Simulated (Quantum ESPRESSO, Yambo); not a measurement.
Two runs on WO3 (Pm-3m).

```
W O
1.0
     3.80620    0.00000    0.00000
     0.00000    3.80620    0.00000
     0.00000    0.00000    3.80620
W O
1 3
Direct
  0.00000 0.00000 0.00000
  0.00000 0.00000 0.50000
  0.00000 0.50000 0.00000
  0.50000 0.00000 0.00000
```

The cell and positions are those that the Materials Project relaxed with its own functionals (PBE, PBE+U or r2SCAN), kept fixed. Spin-orbit coupling is left out unless a run names it.

The first (Yambo, G0W0 on PBEsol, norm-conserving files, 4×4×4 mesh, 97 bands, screening to 122.5 eV, Godby-Needs plasmon pole) moved the gap on the mesh from 0.59 eV to 1.42 eV.

What gap does the second give (Yambo, evGW on PBEsol, norm-conserving files, 4×4×4 mesh, 97 bands, screening to 122.5 eV, Godby-Needs plasmon pole, carried to self-consistency)?

1.93 eV, that is +0.52 eV from the first. Updating W too weakens the screening and widens the gap further.

The 4×4×4 mesh is coarse for this cell, which bears on the long-range parts of exchange and screening.

The many-body steps are scalar-relativistic: spin-orbit coupling is not in them.

Measured cost of this study's runs, whether or not they are used above (PBEsol, WO3, 4 atoms, cutoff 72 Ry), all on 4 MPI ranks of Arm Neoverse V1, shared host:

| program | run | k-mesh | bands | runs | wall time |
| --- | --- | --- | --- | --- | --- |
| Quantum ESPRESSO's pw.x | SCF | 6×6×6 | – | 1 | 8.4 s |
| Quantum ESPRESSO's pw.x | states at fixed density | 4×4×4 | 97 | 1 | 11 s |

Each time is that of one step. Some steps read the files of earlier runs, which need not all be listed here.

[Paths, hosts, dates, memory and timing lines, banners, echoed tables and standing remarks are left out of the program output.]

[Logs are printed without paths, hosts, clocks, repeated set-up lines and the standing remarks that a program may print on its own settings, such as how far it seeks lower states.]

[Runs of the session that timed out or met a known fault of the program may be left out.]

[Hosts, paths, dates, database ids (printed as entryN), source tags and the programs' standing remarks are cut or masked in the printed files.]

[This study's Quantum ESPRESSO runs used version 7.5.]
